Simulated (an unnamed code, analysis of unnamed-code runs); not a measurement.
# Migration in K2TiF6 (P-3m1): V_F hop (2.7 Å), charge +1

How high is the barrier when F changes place in K2TiF6 (P-3m1)? The case: V_F hop (2.7 Å), charge +1, in a cell of 54 host atoms with 1 F taken out.

Calculated with the unnamed code; plane-wave PAW DFT, PBEsol; nudged elastic band between two relaxed defect structures at fixed charge in a uniform background.

## Step 1: Starting point

The cell holds 53 atoms: 12 K, 6 Ti and 35 F. Its edges and angles: a = 9.892 Å, b = 9.892 Å, c = 9.271 Å, α = 90.0°, β = 90.0°, γ = 120.0°. It derives from K2TiF6 (space group P-3m1). Nearest the centre at fractional (0.588, 0.334, 0.387): Ti35 at 1.31 Å, F16 at 1.35 Å, F49 at 2.23 Å, F12 at 2.33 Å, K2 at 2.54 Å, F22 at 2.66 Å, F47 at 2.93 Å, F53 at 2.94 Å. The cell carries charge +1.

The cell's shortest repeat is 9.3 Å.

## Step 2: Relaxation of the start point, charge +1

The ends come first: from an unrelaxed start the top is counted from too high an energy, and the barrier comes out too low. Small random displacements break the symmetry of the ideal sites, so that the defect can distort if it gains by it. The charge of +1 is set by the electron count, and a uniform background keeps the cell neutral.

File qp1.start/input.yaml:

```yaml
crystal:
  lattice:
    - [8.56710139, 4.94621829, 0.0]
    - [-8.56710139, 4.94621829, 0.0]
    - [0.0, 0.0, 9.27079575]
  atoms:
    - { symbol: K, position: [0.0, 0.66666667, 0.34990606] }
    - { symbol: K, position: [0.33333333, 0.33333333, 0.34990606] }
    - { symbol: K, position: [0.66666667, 0.0, 0.34990606] }
    - { symbol: K, position: [0.0, 0.33333333, 0.15009394] }
    - { symbol: K, position: [0.33333333, 0.0, 0.15009394] }
    - { symbol: K, position: [0.66666667, 0.66666667, 0.15009394] }
    - { symbol: Ti, position: [0.0, 0.0, 0.0] }
    - { symbol: Ti, position: [0.33333333, 0.66666667, 0.0] }
    - { symbol: Ti, position: [0.66666667, 0.33333333, 0.0] }
    - { symbol: F, position: [0.15707123, 0.0, 0.38727706] }
    - { symbol: F, position: [0.49040457, 0.66666667, 0.38727706] }
    - { symbol: F, position: [0.8237379, 0.33333333, 0.38727706] }
    - { symbol: F, position: [0.0, 0.15707123, 0.38727706] }
    - { symbol: F, position: [0.33333333, 0.8237379, 0.38727706] }
    - { symbol: F, position: [0.1762621, 0.50959543, 0.38727706] }
    - { symbol: F, position: [0.50959543, 0.1762621, 0.38727706] }
    - { symbol: F, position: [0.84292877, 0.84292877, 0.38727706] }
    - { symbol: F, position: [0.15707123, 0.15707123, 0.11272294] }
    - { symbol: F, position: [0.49040457, 0.8237379, 0.11272294] }
    - { symbol: F, position: [0.8237379, 0.49040457, 0.11272294] }
    - { symbol: F, position: [0.1762621, 0.66666667, 0.11272294] }
    - { symbol: F, position: [0.50959543, 0.33333333, 0.11272294] }
    - { symbol: F, position: [0.84292877, 0.0, 0.11272294] }
    - { symbol: F, position: [0.0, 0.84292877, 0.11272294] }
    - { symbol: F, position: [0.33333333, 0.50959543, 0.11272294] }
    - { symbol: F, position: [0.66666667, 0.1762621, 0.11272294] }
    - { symbol: K, position: [0.0, 0.66666667, 0.84990606] }
    - { symbol: K, position: [0.33333333, 0.33333333, 0.84990606] }
    - { symbol: K, position: [0.66666667, 0.0, 0.84990606] }
    - { symbol: K, position: [0.0, 0.33333333, 0.65009394] }
    - { symbol: K, position: [0.33333333, 0.0, 0.65009394] }
    - { symbol: K, position: [0.66666667, 0.66666667, 0.65009394] }
    - { symbol: Ti, position: [0.0, 0.0, 0.5] }
    - { symbol: Ti, position: [0.33333333, 0.66666667, 0.5] }
    - { symbol: Ti, position: [0.66666667, 0.33333333, 0.5] }
    - { symbol: F, position: [0.15707123, 0.0, 0.88727706] }
    - { symbol: F, position: [0.49040457, 0.66666667, 0.88727706] }
    - { symbol: F, position: [0.8237379, 0.33333333, 0.88727706] }
    - { symbol: F, position: [0.0, 0.15707123, 0.88727706] }
    - { symbol: F, position: [0.33333333, 0.8237379, 0.88727706] }
    - { symbol: F, position: [0.66666667, 0.49040457, 0.88727706] }
    - { symbol: F, position: [0.1762621, 0.50959543, 0.88727706] }
    - { symbol: F, position: [0.50959543, 0.1762621, 0.88727706] }
    - { symbol: F, position: [0.84292877, 0.84292877, 0.88727706] }
    - { symbol: F, position: [0.15707123, 0.15707123, 0.61272294] }
    - { symbol: F, position: [0.49040457, 0.8237379, 0.61272294] }
    - { symbol: F, position: [0.8237379, 0.49040457, 0.61272294] }
    - { symbol: F, position: [0.1762621, 0.66666667, 0.61272294] }
    - { symbol: F, position: [0.50959543, 0.33333333, 0.61272294] }
    - { symbol: F, position: [0.84292877, 0.0, 0.61272294] }
    - { symbol: F, position: [0.0, 0.84292877, 0.61272294] }
    - { symbol: F, position: [0.33333333, 0.50959543, 0.61272294] }
    - { symbol: F, position: [0.66666667, 0.1762621, 0.61272294] }
total_charge: 1
basis:
  ecutwfc: 420
  xc_grid: 2
hamiltonian:
  xc: pbesol
kpoints:
  mp_grid: { grid: [1, 1, 1], shift: [0.25, 0.25, 0.25] }
scf:
  occupations: { method: fixed }
  max_iter: 150
output:
  forces: true
relax:
  f_tol: 0.02
  max_steps: 70
  random_displacement: { amplitude: 0.03, seed: 6787 }
```

The run is started by

```bash
$ dft run input.yaml --threads 4 --pin off --max-ram 14131MiB --backend cpu --events-out ev --progress --plain --runs-dir out
```

Numbers of over 12 decimals in the logs are rounded to 6 here.

What it wrote:

```text
[... repeated set-up lines and file paths are left out, and long positions are rounded to six places ...]
The last accepted step is kept in <dir> (removed where the run ends without a failure and the disk answers)
Engine: dft, aarch64-unknown-linux-gnu
Pseudopotentials: kind: paw
Pseudopotential: K, paw, valence charge 9, recommended cutoff 420 eV (normal), K.paw
Pseudopotential: Ti, paw, valence charge 12, recommended cutoff 420 eV (normal), Ti.paw
Pseudopotential: F, paw, valence charge 7, recommended cutoff 420 eV (normal), F.paw
Functional definition: PBEsol
  exchange = pbesol_x
  correlation = pbesol_c
Crystal: 53 atoms, lattice volume = 785.695 Å³
Basis set: ecut = 420 eV, 15427 PW (Γ), exchange–correlation on 144×144×128 points (8 copies of the dense FFT grid, shifted against one another)
Bands: 265, of which v1, the nominal top of the filled ones, is band 212 counted from 1 (211 counted from 0)
Symmetry: 1 space group operations
k-points: 1
Non-local potential: K, projectors of the file, l = 0: 3, l = 1: 2, l = 2: 2
Non-local potential: Ti, projectors of the file, l = 0: 3, l = 1: 2, l = 2: 3, l = 3: 1
Non-local potential: F, projectors of the file, l = 0: 2, l = 1: 2, l = 2: 1
PAW form: soft (Blöchl's): semilocal exchange-correlation on the pseudo side does not see the compensation charge
PAW frozen core: K, regenerated for the run's functional, and the local potential with it (the file was generated under x = pbe(κ = 0.804, μ = 0.219515), c = pbe(β = 0.066725))
PAW frozen core: Ti, regenerated for the run's functional, and the local potential with it (the file was generated under x = pbe(κ = 0.804, μ = 0.219515), c = pbe(β = 0.066725))
PAW frozen core: F, regenerated for the run's functional, and the local potential with it (the file was generated under x = pbe(κ = 0.804, μ = 0.219515), c = pbe(β = 0.066725))
PAW one-centre angular grid: K, 110 points (default); XC on 64 Gauss nodes
PAW one-centre angular grid: Ti, 590 points (default); XC on 64 Gauss nodes
PAW one-centre angular grid: F, 110 points (default); XC on 64 Gauss nodes
Initial density: superposition of atomic densities (neutral atoms scaled as one to the charged cell's electrons: chi_scale 0, normalization atom), corrected by the library's trained network
Initial wavefunctions: pseudopotential atomic-orbital guess
Functional: x = pbesol(κ = 0.804, μ = 0.123457), c = pbesol(β = 0.046)
SCF iter   1: F=—  HF=-61130.326541 eV  |F-HF|=—  |Δ(HF+E_count)|=         —  Δρ=9.32e-3  dr2=9.72e-1  ethr=1.77e-3  ⟨swp⟩=4.0  Hψ=855  notcnv=0  defer=50
preconditioner: auto → Resta (q_TF=auto, 2.462 Å⁻¹)  ε∞=3.7  [insulator: Δε(μ)=3.989 eV  Ē_g=15.675 eV  n_scr=198 (ndim 8)  ℏωp=25.7 eV  f_vac=0.087  ε∞_Penn≈3.7]
SCF iter   2: F=—  HF=-61130.134229 eV  |F-HF|=—  |Δ(HF+E_count)|=   1.92e-1  Δρ=4.71e-3  dr2=2.14e-1  ethr=2.29e-4  ⟨swp⟩=3.0  Hψ=501  notcnv=0  defer=51
SCF iter   3: F=—  HF=-61130.091196 eV  |F-HF|=—  |Δ(HF+E_count)|=   4.30e-2  Δρ=1.69e-3  dr2=7.77e-2  ethr=5.05e-5  ⟨swp⟩=2.0  Hψ=323  notcnv=0  defer=51
SCF iter   4: F=—  HF=-61130.073749 eV  |F-HF|=—  |Δ(HF+E_count)|=   1.74e-2  Δρ=1.15e-3  dr2=2.63e-2  ethr=1.83e-5  ⟨swp⟩=2.0  Hψ=389  notcnv=0  defer=51
SCF iter   5: F=—  HF=-61130.067524 eV  |F-HF|=—  |Δ(HF+E_count)|=   6.22e-3  Δρ=9.19e-4  dr2=9.41e-3  ethr=6.21e-6  ⟨swp⟩=2.0  Hψ=424  notcnv=0  defer=51
SCF iter   6: F=—  HF=-61130.066095 eV  |F-HF|=—  |Δ(HF+E_count)|=   1.43e-3  Δρ=2.37e-4  dr2=5.31e-4  ethr=2.22e-6  ⟨swp⟩=2.0  Hψ=491  notcnv=0  defer=51
SCF iter   7: F=—  HF=-61130.066514 eV  |F-HF|=—  |Δ(HF+E_count)|=   4.18e-4  Δρ=9.57e-5  dr2=6.96e-5  ethr=1.25e-7  ⟨swp⟩=2.0  Hψ=424  notcnv=0  defer=51
SCF iter   8: F=—  HF=-61130.066572 eV  |F-HF|=—  |Δ(HF+E_count)|=   5.88e-5  Δρ=5.75e-5  dr2=2.31e-5  ethr=1.64e-8  ⟨swp⟩=2.0  Hψ=417  notcnv=0  defer=51
SCF iter   9: F=-61130.066588 eV  HF=-61130.066585 eV  |F-HF|=3.11e-6  |Δ(HF+E_count)|=   1.27e-5  Δρ=1.51e-5  dr2=2.08e-6  ethr=2.36e-9  ⟨swp⟩=4.0  Hψ=729  notcnv=0
SCF 1 converged in 9 iterations: F = -61130.066588 eV  dr2 = 2.08e-6
  greatest PAW one-centre occupation: 0.999 electrons in one spin orbital (limit 2), on the Ti atom at site 33 (counted from 0), in its partial waves of l = 0
relax step   1: F+E_penalty+E_count = -61130.06658809 eV  Δ(F+E_penalty+E_count) = +0.000e0 eV  max|allowed force component| = 3.016e0 eV/Å  Δτ_max = 0.0000 Å  (9 SCF iters, dr2 threshold 1.00e-5 eV, accepted)
[... the SCF cycles and remarks between the steps are left out from here to the last step ...]
relax step   2: F+E_penalty+E_count = -61131.06816548 eV  Δ(F+E_penalty+E_count) = -1.002e0 eV  max|allowed force component| = 1.788e0 eV/Å  Δτ_max = 0.1950 Å  (7 SCF iters, dr2 threshold 1.00e-4 eV, accepted)
relax step   3: F+E_penalty+E_count = -61131.48378091 eV  Δ(F+E_penalty+E_count) = -4.156e-1 eV  max|allowed force component| = 4.175e-1 eV/Å  Δτ_max = 0.2000 Å  (8 SCF iters, dr2 threshold 1.00e-4 eV, accepted)
relax step   4: F+E_penalty+E_count = -61131.53385625 eV  Δ(F+E_penalty+E_count) = -5.008e-2 eV  max|allowed force component| = 1.339e-1 eV/Å  Δτ_max = 0.1401 Å  (7 SCF iters, dr2 threshold 1.09e-5 eV, accepted)
relax step   5: F+E_penalty+E_count = -61131.54816891 eV  Δ(F+E_penalty+E_count) = -1.431e-2 eV  max|allowed force component| = 1.203e-1 eV/Å  Δτ_max = 0.2000 Å  (9 SCF iters, dr2 threshold 1.12e-6 eV, accepted)
relax step   6: F+E_penalty+E_count = -61131.55724029 eV  Δ(F+E_penalty+E_count) = -9.071e-3 eV  max|allowed force component| = 1.319e-1 eV/Å  Δτ_max = 0.2000 Å  (9 SCF iters, dr2 threshold 1.49e-6 eV, accepted)
relax step   7: F+E_penalty+E_count = -61131.57321792 eV  Δ(F+E_penalty+E_count) = -1.598e-2 eV  max|allowed force component| = 1.731e-2 eV/Å  Δτ_max = 0.2000 Å  (7 SCF iters, dr2 threshold 1.40e-5 eV, accepted)
relax step   8: F+E_penalty+E_count = -61131.57321911 eV  Δ(F+E_penalty+E_count) = -1.188e-6 eV  max|allowed force component| = 1.724e-2 eV/Å  Δτ_max = 0.0000 Å  (4 SCF iters, accepted)
relax step   9: F+E_penalty+E_count = -61131.57323436 eV  Δ(F+E_penalty+E_count) = -1.525e-5 eV  max|allowed force component| = 2.440e-1 eV/Å  Δτ_max = 0.1951 Å  (9 SCF iters, accepted)
relax step  10: F+E_penalty+E_count = -61131.57734726 eV  Δ(F+E_penalty+E_count) = -4.113e-3 eV  max|allowed force component| = 6.338e-2 eV/Å  Δτ_max = 0.0434 Å  (5 SCF iters, dr2 threshold 5.90e-5 eV, accepted)
relax step  11: F+E_penalty+E_count = -61131.57840629 eV  Δ(F+E_penalty+E_count) = -1.059e-3 eV  max|allowed force component| = 8.407e-3 eV/Å  Δτ_max = 0.0239 Å  (8 SCF iters, accepted)
relax step  12: F+E_penalty+E_count = -61131.57850681 eV  Δ(F+E_penalty+E_count) = -1.005e-4 eV  max|allowed force component| = 9.064e-3 eV/Å  Δτ_max = 0.0233 Å  (7 SCF iters, accepted)
SCF iter   1: F=—  HF=-61131.578989 eV  |F-HF|=—  |Δ(HF+E_count)|=         —  Δρ=7.99e-4  dr2=1.90e-3  ethr=4.63e-6  ⟨swp⟩=4.0  Hψ=555  notcnv=0  defer=51
SCF iter   2: F=—  HF=-61131.578594 eV  |F-HF|=—  |Δ(HF+E_count)|=   3.95e-4  Δρ=3.84e-4  dr2=3.92e-4  ethr=4.47e-7  ⟨swp⟩=2.0  Hψ=414  notcnv=0  defer=48
SCF iter   3: F=—  HF=-61131.578541 eV  |F-HF|=—  |Δ(HF+E_count)|=   5.26e-5  Δρ=1.02e-4  dr2=4.92e-5  ethr=9.24e-8  ⟨swp⟩=2.0  Hψ=397  notcnv=0  defer=48
SCF iter   4: F=—  HF=-61131.578571 eV  |F-HF|=—  |Δ(HF+E_count)|=   2.94e-5  Δρ=3.56e-5  dr2=5.95e-6  ethr=1.16e-8  ⟨swp⟩=2.0  Hψ=393  notcnv=0  defer=48
SCF iter   5: F=—  HF=-61131.578572 eV  |F-HF|=—  |Δ(HF+E_count)|=   9.04e-7  Δρ=1.34e-5  dr2=1.34e-6  ethr=1.40e-9  ⟨swp⟩=3.0  Hψ=395  notcnv=0  defer=48
SCF iter   6: F=—  HF=-61131.578572 eV  |F-HF|=—  |Δ(HF+E_count)|=   5.40e-8  Δρ=6.23e-6  dr2=2.97e-7  ethr=3.15e-10  ⟨swp⟩=2.0  Hψ=406  notcnv=0  defer=48
SCF iter   7: F=-61131.578572 eV  HF=-61131.578572 eV  |F-HF|=1.53e-8  |Δ(HF+E_count)|=   5.82e-8  Δρ=1.80e-6  dr2=2.89e-8  ethr=2.36e-11  ⟨swp⟩=4.0  Hψ=732  notcnv=0
SCF 13 converged in 7 iterations: F = -61131.578572 eV  dr2 = 2.89e-8
relax step  13: F+E_penalty+E_count = -61131.57857191 eV  Δ(F+E_penalty+E_count) = -6.510e-5 eV  max|allowed force component| = 1.111e-2 eV/Å  Δτ_max = 0.0279 Å  (7 SCF iters, accepted)
SCF converged after 7 iterations
Free energy (F): -61131.578572 eV
Harris-Foulkes:  -61131.578572 eV  (|F-HF|=1.53e-8)
Internal energy: -61131.578572 eV  (E = F + TS)
E sigma→0 (E₀):  -61131.578572 eV
Fermi energy:    1.609618 eV
--- Per-component energies (eV) ---
  E_band       = -4033.876947
  E_kinetic    = 11880.880722
  E_local      = -36630.154534  (includes V_loc(G=0)·N_el)
  E_nonlocal   = 2754.892586
  E_hartree    = 13922.670030
  E_xc         = -4936.529120
  E_vxc        = -6245.076589  (∫ρ·V_xc dr)
  E_paw        = -22028.592927  (= ΣΔE_a)
  E_vpaw       = -3639.830630  (= ΣTr[D̂ρ^β])
  E_aug_tail   = 0.070736  (compensation charges beyond the density's cutoff)
  E_ewald      = -26098.432486
  E_core_change = 3.616420  (= ΣΔE_core)
  E_smearing   = -0.000000  (= −TS)
  E_closure    = 0.000000  (closes the sum)
  E_deformation_potential = 13.097302  (in the stress; not in F)
  Σ components = -61131.578572   (vs F -61131.578572, Δ=0.00e0)
--- Forces (eV/Å), atoms counted from 1 ---
  atom   1  K     -0.00098095     0.00111430    -0.00132141
  atom   2  K     -0.00103728     0.00043649    -0.00131283
  [... 9 atoms left out ...]
  atom  12  F     -0.00356345    -0.00482084     0.00585769
  [... 3 atoms left out ...]
  atom  16  F      0.00024335     0.01110693     0.00679422
  [... 3 atoms left out ...]
  atom  20  F      0.00137259    -0.00160638     0.00209080
  [... 1 atom left out ...]
  atom  22  F      0.00183335     0.00151833     0.00047944
  [... 3 atoms left out ...]
  atom  26  F     -0.00007912     0.00117929     0.00079271
  [... 8 atoms left out ...]
  atom  35  Ti    -0.00169204    -0.00421699    -0.00033432
  [... 11 atoms left out ...]
  atom  47  F      0.00044496    -0.00652381    -0.00364849
  [... 1 atom left out ...]
  atom  49  F      0.00935309    -0.00042898    -0.00043548
  [... 3 atoms left out ...]
  atom  53  F     -0.00715876     0.00433009    -0.00753810
  max |Σ_I F_I| component: 4.78e-5 eV/Å
--- Relaxed structure (13 steps of the walk, 13 accepted, 0 SCFs on fresh bases) ---
  F+E_penalty+E_count = -61131.57857191 eV   max|allowed force component| = 1.111e-2 eV/Å
  atoms:
    - { symbol: K, position: [0.018058, 0.679678, 0.348220] }
    - { symbol: K, position: [0.314500, 0.328586, 0.343914] }
    [... 9 atoms left out ...]
    - { symbol: F, position: [0.814561, 0.333309, 0.367055] }
    [... 3 atoms left out ...]
    - { symbol: F, position: [0.511374, 0.158338, 0.408518] }
    [... 3 atoms left out ...]
    - { symbol: F, position: [0.812512, 0.494581, 0.118298] }
    [... 1 atom left out ...]
    - { symbol: F, position: [0.508461, 0.336457, 0.120847] }
    [... 3 atoms left out ...]
    - { symbol: F, position: [0.657765, 0.173919, 0.110015] }
    [... 8 atoms left out ...]
    - { symbol: Ti, position: [0.679387, 0.318394, 0.502825] }
    [... 11 atoms left out ...]
    - { symbol: F, position: [0.838472, 0.487195, 0.596983] }
    [... 1 atom left out ...]
    - { symbol: F, position: [0.571780, 0.422303, 0.504536] }
    [... 3 atoms left out ...]
    - { symbol: F, position: [0.668625, 0.183035, 0.636507] }
```

The job ended after 2.1 min (4 threads of Arm Neoverse V1, shared host; peak memory 1.3 GiB).

The steps of the relaxation:

```csv
step,energy less that of the first step (eV),largest force component (eV/Å)
1,0.0000,3.0159
2,-1.0016,1.7877
3,-1.4172,0.4175
4,-1.4673,0.1339
5,-1.4816,0.1203
6,-1.4907,0.1319
7,-1.5066,0.0173
8,-1.5066,0.0172
9,-1.5066,0.2440
10,-1.5108,0.0634
11,-1.5118,0.0084
12,-1.5119,0.0091
13,-1.5120,0.0111
```

The atoms that moved most (Å, from the sites as typed, ahead of the random displacement, the mean shift of all atoms taken out):

```csv
atom,dx,dy,dz,length
F49,-0.228,0.746,-1.006,1.273
F16,0.170,-0.082,0.194,0.271
Ti35,0.239,-0.013,0.023,0.240
F53,-0.040,0.041,0.217,0.224
F47,0.155,0.055,-0.149,0.222
F12,-0.077,-0.047,-0.191,0.211
K30,0.145,0.093,0.114,0.207
K3,0.145,-0.124,-0.071,0.204
```

Neighbours of F16 at the end:

```csv
atom,distance (Å)
Ti35,1.845
F49,2.531
F53,2.563
F12,2.636
K3,2.899
K5,2.918
F14,2.932
K31,2.950
```

Read from the output:

| Item | Value |
| --- | --- |
| free energy | -61131.5786 eV |
| r.m.s. move of the farther half of the atoms | 0.05468 Å |
| largest move from the ideal geometry of this structure, a common shift of the far atoms taken out | 1.311 Å |

The relaxation gained 1.512 eV and ended with a largest force component of 0.011 eV/Å.

[end of part 1 of 4]

[Logs are printed without paths, hosts, clocks, repeated set-up lines and the standing remarks that a program may print on its own settings, such as how far it seeks lower states.]

[Hosts, paths, dates, database ids (printed as entryN), source tags and the programs' standing remarks are cut or masked in the printed files.]
